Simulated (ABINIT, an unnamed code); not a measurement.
SiC (Moissanite), treated twice.

The structure is hexagonal, space group P6_3mc (No. 186). Conventional cell: a = 3.076 Å, b = 3.076 Å, c = 5.048 Å, α = 90.00°, β = 90.00°, γ = 120.00°. Si has 4 C at 1.87 to 1.94 Å nearest. Nearest to C lie 4 Si at 1.87 to 1.94 Å. Farther neighbours are not listed.

```
Si C
1.0
     3.07600    0.00000    0.00000
    -1.53800    2.66389    0.00000
     0.00000    0.00000    5.04800
Si C
2 2
Cartesian
  0.0000 1.7759 0.0000
  1.5380 0.8880 2.5240
  0.0000 1.7759 1.9435
  1.5380 0.8880 4.4675
```

The cell and positions come from the Crystallography Open Database and are kept as given unless a step says otherwise.

The first (ABINIT, G0W0 on LDA, norm-conserving files, 3×3×2 mesh, 58 bands, screening to 141.5 eV, Godby-Needs plasmon pole) moved the gap on the mesh from 2.22 eV to 2.81 eV.

Q: What gap does the second give (ABINIT, G0W0 on LDA, norm-conserving files, 3×3×2 mesh, 58 bands, screening to 141.5 eV, von der Linden-Horsch plasmon pole)?

2.75 eV, that is −0.07 eV from the first. These two treatments agree here; that need not hold for other pole counts or grids.

In the G0W0 run levels were corrected at 3 k points alone, so a gap called «on the mesh» is the least over those, and an edge elsewhere would be missed.

The 3×3×2 mesh is coarse for this cell, which bears on the long-range parts of exchange and screening.

Wall times in the study that this comes from, which may hold more runs than are used here (ABINIT, LDA, SiC, 4 atoms, cutoff 37 Ha), all on 1 thread of Arm Neoverse N1, shared host:

| run | k-mesh | bands | screening cutoff | frequencies | runs | wall time |
| --- | --- | --- | --- | --- | --- | --- |
| SCF | 6×6×4 | – | – | – | 1 | 33 s |
| states at fixed density | 3×3×2 | 143 | – | – | 1 | 1.8 min |
| screening | 3×3×2 | 58 | 5.2 Ha | plasmon pole | 1 | 16 s |
| G0W0 self-energy | 3×3×2 | 58 | 5.2 Ha | plasmon pole | 2 | 7.4 to 15 s each |

Each time is that of one step. Some steps read the files of earlier runs, which need not all be listed here.

[Paths, hosts, dates, memory and timing lines, banners, echoed tables and standing remarks are left out of the program output.]

[Logs are printed without paths, hosts, clocks, repeated set-up lines and the standing remarks that a program may print on its own settings, such as how far it seeks lower states.]

[Runs of the session that timed out or met a known fault of the program may be left out.]

[Hosts, paths, dates, database ids (printed as entryN), source tags and the programs' standing remarks are cut or masked in the printed files.]

[G0W0 gaps are taken among the corrected bands and points alone; a level outside them can change the order at an edge.]

[Where the unnamed code stands beside ABINIT at settings called matched, ABINIT's density can come from a denser mesh and the files from another edition; pairs whose starting gaps differed by over 0.03 eV were left out, so agreement reads better than it is.]
